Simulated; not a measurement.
**Br_i (12-fold void) (0) in a 28-atom cell of K2PtBr4 (P4/mmm)**

How does the lattice of K2PtBr4 (P4/mmm) respond to Br_i (12-fold void) at charge 0, and which states lie at the filling edge? The model is a cell of 28 host atoms with 1 Br put in.

Main program and level: unnamed code; plane-wave PAW DFT, PBEsol; relaxation and single points of a defect supercell.

### 1. Starting point

The cell holds 29 atoms: 8 K, 4 Pt and 17 Br. Cell: a = 10.340 Å, b = 10.340 Å, c = 8.671 Å, α = 90.0°, β = 90.0°, γ = 90.0°. It derives from K2PtBr4 (space group P4/mmm). Nearest the centre at fractional (0.500, 0.000, 0.250): Br29 at 0.00 Å, Br12 at 3.49 Å, Br23 at 3.49 Å, Br9 at 3.49 Å, Br26 at 3.49 Å, Br28 at 3.49 Å, Br14 at 3.49 Å, Br8 at 3.49 Å.

Structure file:

```xyz
29
Lattice="7.3117 7.3117 0.0000 -7.3117 7.3117 0.0000 0.0000 0.0000 8.6707" Properties=species:S:1:pos:R:3 pbc="T T T"
K     0.0000    3.6558    2.1677
K     0.0000   10.9675    2.1677
K    -3.6558    7.3117    2.1677
K     3.6558    7.3117    2.1677
Pt    0.0000    0.0000    0.0000
Pt    0.0000    7.3117    0.0000
Br   -1.7199    5.5918    0.0000
Br    5.5918    5.5918    0.0000
Br    1.7199    1.7199    0.0000
Br    1.7199    9.0316    0.0000
Br   -1.7199    1.7199    0.0000
Br   -1.7199    9.0316    0.0000
Br   -5.5918    5.5918    0.0000
Br    1.7199    5.5918    0.0000
K     0.0000    3.6558    6.5030
K     0.0000   10.9675    6.5030
K    -3.6558    7.3117    6.5030
K     3.6558    7.3117    6.5030
Pt    0.0000    0.0000    4.3354
Pt    0.0000    7.3117    4.3354
Br   -1.7199    5.5918    4.3354
Br    5.5918    5.5918    4.3354
Br    1.7199    1.7199    4.3354
Br    1.7199    9.0316    4.3354
Br   -1.7199    1.7199    4.3354
Br   -1.7199    9.0316    4.3354
Br   -5.5918    5.5918    4.3354
Br    1.7199    5.5918    4.3354
Br    3.6558    3.6558    2.1677
```

The host's dielectric constants go in as inputs: (3.38, 3.38, 2.68) for the electrons alone, (6.48, 6.48, 4.79) with the ions, computed on the host (DFPT, PBEsol).

The cell's shortest repeat is 8.7 Å.

Spin is on, and the cell's moment is fixed at 1 μB.

### 2. Relaxing the atoms, PBEsol

Random displacements of about 0.03 Å break the site symmetry at the start, so that the relaxation can reach a distorted minimum if there is one. Forces are taken at one point at (¼, ¼, ¼). The electron count is odd, so at least one spin is unpaired; this run locks the moment at 1 μB.

A first try with fixed occupations did not converge (88 cycles in all, 2.5 min). This run has a Fermi–Dirac width of 0.01 eV.

q0_M1.relax_smeared/input.yaml reads:

```yaml
crystal:
  lattice:
    - [7.3116973, 7.3116973, 0.0]
    - [-7.3116973, 7.3116973, 0.0]
    - [0.0, 0.0, 4.33536309]
  atoms:
    - { symbol: K, position: [0.25, 0.25, 0.5] }
    - { symbol: K, position: [0.75, 0.75, 0.5] }
    - { symbol: K, position: [0.25, 0.75, 0.5] }
    - { symbol: K, position: [0.75, 0.25, 0.5] }
    - { symbol: Pt, position: [0.0, 0.0, 0.0] }
    - { symbol: Pt, position: [0.5, 0.5, 0.0] }
    - { symbol: Br, position: [0.26476828, 0.5, 0.0] }
    - { symbol: Br, position: [0.76476828, 0.0, 0.0] }
    - { symbol: Br, position: [0.23523172, 0.0, 0.0] }
    - { symbol: Br, position: [0.73523172, 0.5, 0.0] }
    - { symbol: Br, position: [0.0, 0.23523172, 0.0] }
    - { symbol: Br, position: [0.5, 0.73523172, 0.0] }
    - { symbol: Br, position: [0.0, 0.76476828, 0.0] }
    - { symbol: Br, position: [0.5, 0.26476828, 0.0] }
  supercell: [1, 1, 2]
  defects: [{ interstitial: { symbol: Br, position: [0.5, 0.0, 0.25] } }]
basis:
  ecutwfc: 420
  xc_grid: 2
hamiltonian:
  xc: pbesol
kpoints:
  mp_grid: { grid: [1, 1, 1], shift: [0.25, 0.25, 0.25] }
magnetization:
  spin_polarized: true
  initial_magnetization: 1
  spin_locking: { lock_magnetization: hard }
scf:
  occupations: { method: fermi_dirac, width: 0.01 }
  max_iter: 60
output:
  forces: true
  charged_corrections: { epsilon: [3.38, 3.38, 2.68], static_epsilon: [6.48, 6.48, 4.79] }
relax:
  f_tol: 0.01
  max_steps: 80
  random_displacement: { amplitude: 0.03, seed: 8079 }
checkpoint:
  write: "../q0_M1.relax_smeared.run"
  compress: false
  write_wavefunctions: true
  write_every: 100000
```

The run is started by

```console
> dft run input.yaml --threads 2 --pin off --max-ram 3768MiB --backend cpu --events-out ev --progress --plain --runs-dir out
```

Numbers of over 12 decimals in the logs are rounded to 6 here.

What it wrote:

```text
[... repeated set-up lines and file paths are left out, and long positions are rounded to six places ...]
Engine: dft, aarch64-unknown-linux-gnu
Pseudopotentials: kind: paw
Pseudopotential: K, paw, valence charge 9, recommended cutoff 420 eV (normal), K.paw
Pseudopotential: Pt, paw, valence charge 18, recommended cutoff 420 eV (normal), Pt.paw
Pseudopotential: Br, paw, valence charge 7, recommended cutoff 420 eV (normal), Br.paw
Functional definition: PBEsol
  exchange = pbesol_x
  correlation = pbesol_c
Crystal: 29 atoms, lattice volume = 927.090 Å³
Basis set: ecut = 420 eV, 18161 PW (Γ), exchange–correlation on 144×144×120 points (8 copies of the dense FFT grid, shifted against one another)
Bands: 161, of which v1, the nominal top of the filled ones, is band 132 counted from 1 (131 counted from 0)
Symmetry: 1 space group operations
k-points: 1
Non-local potential: K, projectors of the file, l = 0: 3, l = 1: 2, l = 2: 2
Non-local potential: Pt, projectors of the file, l = 0: 3, l = 1: 2, l = 2: 2, l = 3: 1
Non-local potential: Br, projectors of the file, l = 0: 2, l = 1: 2, l = 2: 2
PAW form: soft (Blöchl's): semilocal exchange-correlation on the pseudo side does not see the compensation charge
PAW frozen core: K, regenerated for the run's functional, and the local potential with it (the file was generated under x = pbe(κ = 0.804, μ = 0.219515), c = pbe(β = 0.066725))
PAW frozen core: Pt, regenerated for the run's functional, and the local potential with it (the file was generated under x = pbe(κ = 0.804, μ = 0.219515), c = pbe(β = 0.066725))
PAW frozen core: Br, regenerated for the run's functional, and the local potential with it (the file was generated under x = pbe(κ = 0.804, μ = 0.219515), c = pbe(β = 0.066725))
PAW one-centre angular grid: K, 110 points (default); XC on 64 Gauss nodes
PAW one-centre angular grid: Pt, 590 points (default); XC on 64 Gauss nodes
PAW one-centre angular grid: Br, 110 points (default); XC on 64 Gauss nodes
Initial density: superposition of atomic densities (chi_scale 0.1, normalization cell, long waves kept (reshape's long-wave potential 0.13 eV rms))
Starting moments: Σ|m| = 1 μB on 29 of 29 sites
Initial wavefunctions: pseudopotential atomic-orbital guess
Functional: x = pbesol(κ = 0.804, μ = 0.123457), c = pbesol(β = 0.046)
SCF iter   1: F=—  HF=-108223.767177 eV  |F-HF|=—  |Δ(HF+E_count)|=         —  Δρ=2.22e-2 (↑2.19e-2 ↓2.22e-2)  dr2=2.69e1  dr2_m=4.71e-2  M=1.000 μB ∫|m|=1.017 μB  β_m=0.30  ethr=3.10e-3  ⟨swp⟩=10.0  Hψ=1630  notcnv=0  defer=5
preconditioner: auto → Resta (q_TF=auto, 2.212 Å⁻¹)  ε∞=3.4  [insulator: Δε(μ)=0.029 eV  Ē_g=11.430 eV  σ=0.010 eV  W_gap=0.61  n_scr=162 (ndim 8)  ℏωp=17.9 eV  f_vac=0.058  D(μ)=31.12/eV (n_scr^D=230)  ε∞_Penn≈3.4]
spin=Collinear: Resta preconditioning applied to the charge; magnetization (m = ρ↑ − ρ↓) channel mixes plain (no charge-response kernel on spin).
SCF iter   2: F=—  HF=-108217.784071 eV  |F-HF|=—  |Δ(HF+E_count)|=    5.98e0  Δρ=1.45e-2 (↑1.44e-2 ↓1.45e-2)  dr2=1.23e1  dr2_m=2.08e-2  M=1.000 μB ∫|m|=1.020 μB  β_m=0.59  ethr=3.10e-3  ⟨swp⟩=2.0  Hψ=594  notcnv=0  defer=50
SCF iter   3: F=—  HF=-108213.947577 eV  |F-HF|=—  |Δ(HF+E_count)|=    3.84e0  Δρ=3.73e-3 (↑3.52e-3 ↓3.73e-3)  dr2=9.13e-1  dr2_m=3.91e-3  M=1.000 μB ∫|m|=1.044 μB  β_m=0.79  ethr=3.10e-3  ⟨swp⟩=2.0  Hψ=562  notcnv=0  defer=50
SCF iter   4: F=—  HF=-108213.945060 eV  |F-HF|=—  |Δ(HF+E_count)|=   2.52e-3  Δρ=1.35e-3 (↑1.33e-3 ↓1.35e-3)  dr2=2.09e-1  dr2_m=4.84e-4  M=1.000 μB ∫|m|=1.063 μB  β_m=0.87  ethr=3.47e-4  ⟨swp⟩=2.0  Hψ=539  notcnv=0  defer=50
SCF iter   5: F=—  HF=-108213.925067 eV  |F-HF|=—  |Δ(HF+E_count)|=         —  Δρ=7.45e-4 (↑6.69e-4 ↓7.45e-4)  dr2=7.04e-2  dr2_m=3.61e-4  M=1.000 μB ∫|m|=1.065 μB  β_m=0.87  ethr=7.96e-5  ⟨swp⟩=2.0  Hψ=442  notcnv=0  defer=50
SCF iter   6: F=—  HF=-108213.937506 eV  |F-HF|=—  |Δ(HF+E_count)|=   1.24e-2  Δρ=5.45e-4 (↑4.09e-4 ↓5.45e-4)  dr2=3.92e-2  dr2_m=2.89e-4  M=1.000 μB ∫|m|=1.063 μB  β_m=0.41  ethr=2.68e-5  ⟨swp⟩=2.0  Hψ=330  notcnv=0  defer=50
SCF iter   7: F=—  HF=-108213.945938 eV  |F-HF|=—  |Δ(HF+E_count)|=   8.43e-3  Δρ=3.05e-4 (↑2.75e-4 ↓3.05e-4)  dr2=1.94e-2  dr2_m=4.77e-5  M=1.000 μB ∫|m|=1.063 μB  β_m=0.97  ethr=1.49e-5  ⟨swp⟩=2.0  Hψ=400  notcnv=0  defer=50
SCF iter   8: F=—  HF=-108213.958716 eV  |F-HF|=—  |Δ(HF+E_count)|=   1.28e-2  Δρ=2.53e-4 (↑1.16e-4 ↓2.53e-4)  dr2=3.70e-3  dr2_m=1.19e-4  M=1.000 μB ∫|m|=1.062 μB  β_m=0.98  ethr=7.38e-6  ⟨swp⟩=3.0  Hψ=516  notcnv=0  defer=50
SCF iter   9: F=—  HF=-108213.960674 eV  |F-HF|=—  |Δ(HF+E_count)|=   1.96e-3  Δρ=1.51e-4 (↑7.53e-5 ↓1.51e-4)  dr2=2.07e-3  dr2_m=3.42e-5  M=1.000 μB ∫|m|=1.062 μB  β_m=0.99  ethr=1.41e-6  ⟨swp⟩=2.0  Hψ=514  notcnv=0  defer=50
SCF iter  10: F=—  HF=-108213.961204 eV  |F-HF|=—  |Δ(HF+E_count)|=   5.30e-4  Δρ=9.57e-5 (↑4.80e-5 ↓9.57e-5)  dr2=5.36e-4  dr2_m=1.78e-5  M=1.000 μB ∫|m|=1.062 μB  β_m=1.00  ethr=7.85e-7  ⟨swp⟩=2.0  Hψ=510  notcnv=0  defer=50
SCF iter  11: F=—  HF=-108213.961353 eV  |F-HF|=—  |Δ(HF+E_count)|=   1.49e-4  Δρ=7.06e-5 (↑2.75e-5 ↓7.06e-5)  dr2=2.28e-4  dr2_m=9.55e-6  M=1.000 μB ∫|m|=1.061 μB  β_m=1.00  ethr=2.04e-7  ⟨swp⟩=2.0  Hψ=508  notcnv=0  defer=50
SCF iter  12: F=—  HF=-108213.961372 eV  |F-HF|=—  |Δ(HF+E_count)|=   1.97e-5  Δρ=2.40e-5 (↑2.07e-5 ↓2.40e-5)  dr2=9.55e-5  dr2_m=2.41e-7  M=1.000 μB ∫|m|=1.061 μB  β_m=1.00  ethr=8.66e-8  ⟨swp⟩=2.0  Hψ=570  notcnv=0  defer=50
SCF iter  13: F=—  HF=-108213.961371 eV  |F-HF|=—  |Δ(HF+E_count)|=   9.48e-7  Δρ=2.14e-5 (↑1.21e-5 ↓2.14e-5)  dr2=3.29e-5  dr2_m=8.45e-7  M=1.000 μB ∫|m|=1.061 μB  β_m=1.00  ethr=3.63e-8  ⟨swp⟩=2.0  Hψ=571  notcnv=0  defer=50
SCF iter  14: F=—  HF=-108213.961380 eV  |F-HF|=—  |Δ(HF+E_count)|=   8.59e-6  Δρ=2.14e-5 (↑7.01e-6 ↓2.14e-5)  dr2=1.77e-5  dr2_m=9.82e-7  M=1.000 μB ∫|m|=1.061 μB  β_m=1.00  ethr=1.25e-8  ⟨swp⟩=2.0  Hψ=505  notcnv=0  defer=50
SCF iter  15: F=—  HF=-108213.961383 eV  |F-HF|=—  |Δ(HF+E_count)|=   2.73e-6  Δρ=8.53e-6 (↑4.29e-6 ↓8.53e-6)  dr2=6.18e-6  dr2_m=1.41e-7  M=1.000 μB ∫|m|=1.061 μB  β_m=1.00  ethr=6.73e-9  ⟨swp⟩=2.0  Hψ=447  notcnv=0  defer=50
SCF iter  16: F=—  HF=-108213.961385 eV  |F-HF|=—  |Δ(HF+E_count)|=   1.72e-6  Δρ=4.71e-6 (↑3.13e-6 ↓4.71e-6)  dr2=2.68e-6  dr2_m=3.58e-8  M=1.000 μB ∫|m|=1.061 μB  β_m=1.00  ethr=2.35e-9  ⟨swp⟩=2.0  Hψ=506  notcnv=0  defer=50
SCF iter  17: F=—  HF=-108213.961385 eV  |F-HF|=—  |Δ(HF+E_count)|=   9.00e-7  Δρ=5.11e-6 (↑2.04e-6 ↓5.11e-6)  dr2=1.15e-6  dr2_m=4.23e-8  M=1.000 μB ∫|m|=1.061 μB  β_m=1.00  ethr=1.02e-9  ⟨swp⟩=2.0  Hψ=481  notcnv=0  defer=50
[...]
iter 7 did not close the SCF: its close was put off for a magnetic moment that had not settled (scf_convergence_deferred on its scf_iter line)
SCF iter   7: F=-108214.178494 eV  HF=-108214.178494 eV  |F-HF|=6.61e-8  |Δ(HF+E_count)|=   1.25e-8  Δρ=1.66e-6 (↑1.90e-7 ↓1.66e-6)  dr2=7.60e-8  dr2_m=5.36e-9  M=1.000 μB ∫|m|=1.076 μB  β_m=0.96  ethr=3.07e-12  ⟨swp⟩=1.5  Hψ=909  notcnv=0
iter 8 did not close the SCF: its close was put off for a magnetic moment that had not settled (scf_convergence_deferred on its scf_iter line)
SCF iter   8: F=-108214.178494 eV  HF=-108214.178494 eV  |F-HF|=1.61e-8  |Δ(HF+E_count)|=  4.37e-10  Δρ=8.26e-7 (↑7.44e-8 ↓8.26e-7)  dr2=1.83e-8  dr2_m=1.34e-9  M=1.000 μB ∫|m|=1.076 μB  β_m=0.90  ethr=3.07e-12  ⟨swp⟩=1.0  Hψ=757  notcnv=0
iter 9 did not close the SCF: its close was put off for a magnetic moment that had not settled (scf_convergence_deferred on its scf_iter line)
SCF iter   9: F=-108214.178494 eV  HF=-108214.178494 eV  |F-HF|=2.94e-9  |Δ(HF+E_count)|=  1.75e-10  Δρ=3.61e-7 (↑2.69e-8 ↓3.61e-7)  dr2=3.39e-9  dr2_m=2.76e-10  M=1.000 μB ∫|m|=1.076 μB  β_m=0.95  ethr=3.07e-12  ⟨swp⟩=1.0  Hψ=652  notcnv=0
iter 10 did not close the SCF: its close was put off for a magnetic moment that had not settled (scf_convergence_deferred on its scf_iter line)
SCF iter  10: F=-108214.178494 eV  HF=-108214.178494 eV  |F-HF|=8.09e-9  |Δ(HF+E_count)|=  1.46e-10  Δρ=5.87e-7 (↑2.05e-8 ↓5.87e-7)  dr2=9.10e-9  dr2_m=7.15e-10  M=1.000 μB ∫|m|=1.076 μB  β_m=0.97  ethr=1.29e-12  ⟨swp⟩=1.0  Hψ=652  notcnv=0
SCF iter  11: F=-108214.178494 eV  HF=-108214.178494 eV  |F-HF|=2.24e-9  |Δ(HF+E_count)|=  1.02e-10  Δρ=3.02e-7 (↑2.02e-8 ↓3.02e-7)  dr2=2.52e-9  dr2_m=1.82e-10  M=1.000 μB ∫|m|=1.076 μB  ethr=1.29e-12  ⟨swp⟩=1.0  Hψ=652  notcnv=0
SCF 9 converged in 11 iterations: F = -108214.178494 eV  dr2 = 2.52e-9
relax step   9: F+E_penalty+E_count = -108214.17849433 eV  Δ(F+E_penalty+E_count) = -4.757e-4 eV  max|allowed force component| = 3.753e-3 eV/Å  Δτ_max = 0.0109 Å  (11 SCF iters, accepted)
NSCF: frozen V_eff on 1 k-points
the band table was solved once a step of the walk had ended and its energy, with any forces and stress, was formed, with the checks that follow a solve (1562 applications of the Hamiltonian). They found nothing against the state; [...]
SCF converged after 11 iterations
Stability checked in part: among states of this total moment the steps that led to this state did not find it unstable. No probe was made; neither looks for a lower state of another moment (fixed_total_moment; see scf.lower_state_search)
Magnetization: 1.0000 μB (132.0000 up, 131.0000 down)
Absolute magnetization: 1.0609 μB (∫|ρ↑−ρ↓|, with the PAW one-centre terms)
Spin contamination: 0.0006 ħ² per cell (⟨S²⟩ above its minimum at these occupations)
Per-site moments (μB) at R_I (Å): [(0.000627938, 1.378748), (0.000628149, 1.378658), (0.000844454, 1.378314), [... 26 left out ...]
Free energy (F): -108214.178494 eV
Harris-Foulkes:  -108214.178494 eV  (|F-HF|=2.24e-9)
Internal energy: -108214.168900 eV  (E = F + TS)
E sigma→0 (E₀):  -108214.173697 eV
Entropy (-TS):   -0.009595 eV (-0.331 meV/atom)
Fermi energy:    3.525247 (↑ 4.362546, ↓ 3.525247) eV
--- Per-component energies (eV) ---
  E_band       = -2923.287946
  E_kinetic    = 6857.011066
  E_local      = -24579.313115  (includes V_loc(G=0)·N_el)
  E_nonlocal   = 2124.100695
  E_hartree    = 9278.817141
  E_xc         = -6553.143958
  E_vxc        = -4281.661645  (∫ρ·V_xc dr)
  E_paw        = -80811.431271  (= ΣΔE_a)
  E_vpaw       = -1601.059970  (= ΣTr[D̂ρ^β])
  E_aug_tail   = 0.000666  (compensation charges beyond the density's cutoff)
  E_ewald      = -14533.789726
  E_core_change = 3.579602  (= ΣΔE_core)
  E_smearing   = -0.009595  (= −TS)
  E_closure    = -0.000000  (closes the sum)
  Σ components = -108214.178494   (vs F -108214.178494, Δ=0.00e0)
--- Forces (eV/Å), atoms counted from 1 ---
  atom   1  K     -0.00065207     0.00009542    -0.00007452
  atom   2  K      0.00038525    -0.00005674    -0.00013397
  atom   3  K      0.00018263     0.00082906    -0.00097155
  atom   4  K      0.00014963    -0.00099117     0.00097158
  atom   5  Pt     0.00268572    -0.00027013     0.00041956
  atom   6  Pt    -0.00323541    -0.00238469    -0.00011244
  atom   7  Br     0.00068478     0.00308658     0.00099115
  atom   8  Br    -0.00216394    -0.00011840    -0.00043225
  atom   9  Br     0.00050986    -0.00125135     0.00016796
  atom  10  Br     0.00150877    -0.00086758     0.00032547
  atom  11  Br    -0.00140062    -0.00154321     0.00052250
  atom  12  Br    -0.00092739    -0.00035519    -0.00017987
  atom  13  Br    -0.00062810     0.00264680     0.00072238
  atom  14  Br     0.00292396    -0.00038814    -0.00020670
  atom  15  K     -0.00094175    -0.00019721     0.00037781
  atom  16  K      0.00100911     0.00015427    -0.00000468
  atom  17  K     -0.00009785     0.00088583     0.00095770
  atom  18  K     -0.00004889    -0.00086982    -0.00075050
  atom  19  Pt    -0.00346321     0.00133695    -0.00028217
  atom  20  Pt     0.00338429     0.00194986     0.00000915
  atom  21  Br    -0.00112130     0.00160610    -0.00034977
  atom  22  Br    -0.00177745     0.00004955    -0.00013090
  atom  23  Br     0.00353171     0.00057344     0.00028198
  atom  24  Br    -0.00131003    -0.00360487    -0.00100232
  atom  25  Br     0.00060533    -0.00270047    -0.00077174
  atom  26  Br    -0.00375308     0.00102877     0.00015637
  atom  27  Br     0.00158147     0.00132808    -0.00060093
  atom  28  Br     0.00233654    -0.00042115     0.00014616
  atom  29  Br     0.00004198     0.00044908    -0.00004541
  max |Σ_I F_I| component: 3.27e-7 eV/Å
--- Band table (eV) ---
  k-point 0 ↑: bands = ["-93.7414", "-93.7413", "-93.7413", "-93.7408", [... 153 left out ...] "10.2372", "10.3132", "10.4258", "10.5814"]
  k-point 0 ↓: bands = ["-93.6910", "-93.6908", "-93.6908", "-93.6904", [... 153 left out ...] "10.2560", "10.3197", "10.4333", "10.5936"]
--- Relaxed structure (9 steps of the walk, 9 accepted, 0 SCFs on fresh bases) ---
  F+E_penalty+E_count = -108214.17849433 eV   max|allowed force component| = 3.753e-3 eV/Å
  atoms:
    - { symbol: K, position: [0.268025, 0.232277, 0.249274] }
    - { symbol: K, position: [0.732129, 0.768262, 0.249416] }
    - { symbol: K, position: [0.264868, 0.765185, 0.250102] }
    - { symbol: K, position: [0.735235, 0.235483, 0.248591] }
    - { symbol: Pt, position: [0.005261, 0.001288, -0.009632] }
    - { symbol: Pt, position: [0.501090, 0.505480, -0.009535] }
    - { symbol: Br, position: [0.265752, 0.502581, -0.000947] }
    - { symbol: Br, position: [0.771841, 0.002069, -0.014288] }
    - { symbol: Br, position: [0.238796, -0.000283, -0.016179] }
    - { symbol: Br, position: [0.736531, 0.505652, 0.001679] }
    - { symbol: Br, position: [0.005461, 0.236737, 0.001514] }
    - { symbol: Br, position: [0.499499, 0.739007, -0.015947] }
    - { symbol: Br, position: [0.002370, 0.765958, -0.000918] }
    - { symbol: Br, position: [0.501847, 0.272066, -0.014410] }
    - { symbol: K, position: [0.244819, 0.255626, 0.749257] }
    - { symbol: K, position: [0.755312, 0.745025, 0.749419] }
    - { symbol: K, position: [0.242102, 0.742272, 0.746385] }
    - { symbol: K, position: [0.758059, 0.258272, 0.752293] }
    - { symbol: Pt, position: [-0.005111, -0.000710, 0.508306] }
    - { symbol: Pt, position: [0.499056, 0.495134, 0.508228] }
    - { symbol: Br, position: [0.263610, 0.494951, 0.496968] }
    - { symbol: Br, position: [0.761365, 0.000862, 0.514780] }
    - { symbol: Br, position: [0.228296, -0.001456, 0.513075] }
    - { symbol: Br, position: [0.734403, 0.498023, 0.499682] }
    - { symbol: Br, position: [-0.002231, 0.234623, 0.499579] }
    - { symbol: Br, position: [0.498300, 0.728537, 0.513088] }
    - { symbol: Br, position: [-0.005300, 0.763843, 0.497181] }
    - { symbol: Br, position: [0.500630, 0.261618, 0.514652] }
    - { symbol: Br, position: [0.500033, 0.000282, 0.249354] }
```

Run time: 7.6 min. Hardware: 2 threads of Arm Neoverse V1, shared host; peak memory 1.8 GiB.

The steps of the relaxation:

```csv
step,energy less that of the first step (eV),largest force component (eV/Å)
1,0.0000,0.5085
2,-0.1381,0.1968
3,-0.1942,0.1047
4,-0.1942,0.1596
5,-0.2064,0.0611
6,-0.2085,0.0440
7,-0.2165,0.0196
8,-0.2166,0.0177
9,-0.2171,0.0038
```

The atoms that moved most (Å, from the sites as typed, ahead of the random displacement, the mean shift of all atoms taken out):

```csv
atom,dx,dy,dz,length
K1,0.263,0.000,-0.001,0.263
K2,-0.263,0.000,0.001,0.263
K3,-0.001,0.217,0.007,0.217
K4,0.000,-0.217,-0.007,0.217
Br14,-0.038,0.064,-0.119,0.141
Br26,0.038,-0.064,0.119,0.141
Br23,-0.038,-0.064,0.119,0.141
Br8,0.038,0.064,-0.118,0.140
```

The relaxed structure:

```xyz
29
Lattice="7.3117 7.3117 0.0000 -7.3117 7.3117 0.0000 0.0000 0.0000 8.6707" Properties=species:S:1:pos:R:3 pbc="T T T"
K     0.2614    3.6581    2.1614
K    -0.2642   10.9704    2.1626
K    -3.6582    7.5314    2.1686
K     3.6540    7.0976    2.1555
Pt    0.0290    0.0479   -0.0835
Pt   -0.0321    7.3597   -0.0827
Br   -1.7316    5.6178   -0.0082
Br    5.6283    5.6586   -0.1239
Br    1.7481    1.7439   -0.1403
Br    1.6881    9.0825    0.0146
Br   -1.6910    1.7709    0.0131
Br   -1.7512    9.0556   -0.1383
Br   -5.5831    5.6178   -0.0080
Br    1.6801    5.6586   -0.1249
K    -0.0790    3.6591    6.4966
K     0.0752   10.9700    6.4980
K    -3.6571    7.1974    6.4717
K     3.6543    7.4311    6.5229
Pt   -0.0322   -0.0426    4.4074
Pt    0.0287    7.2692    4.4067
Br   -1.6915    5.5464    4.3091
Br    5.5606    5.5732    4.4635
Br    1.6799    1.6586    4.4487
Br    1.7283    9.0111    4.3326
Br   -1.7318    1.6992    4.3317
Br   -1.6834    8.9703    4.4488
Br   -5.6237    5.5462    4.3109
Br    1.7476    5.5733    4.4624
Br    3.6540    3.6582    2.1621
```

The largest force component ends at 0.0038 eV/Å, within the tolerance of 0.01 eV/Å. The energy fell by 0.22 eV, counted from the randomly displaced start.

Neighbours of Br29 at the end:

```csv
atom,distance (Å)
K1,3.393
K2,3.393
K3,3.438
K4,3.439
Br12,3.548
Br28,3.549
Br9,3.549
Br22,3.549
```

(Part 1 of 2 ends here.)

[Logs are printed without paths, hosts, clocks, repeated set-up lines and the standing remarks that a program may print on its own settings, such as how far it seeks lower states.]

[Hosts, paths, dates, database ids (printed as entryN), source tags and the programs' standing remarks are cut or masked in the printed files.]

[A defect's name tells the site on which it was built; relaxed atoms can leave that site.]

[For some hosts the program warned that the k-mesh of the response run may be too coarse for force constants and the static dielectric constant; such warnings are not shown here.]
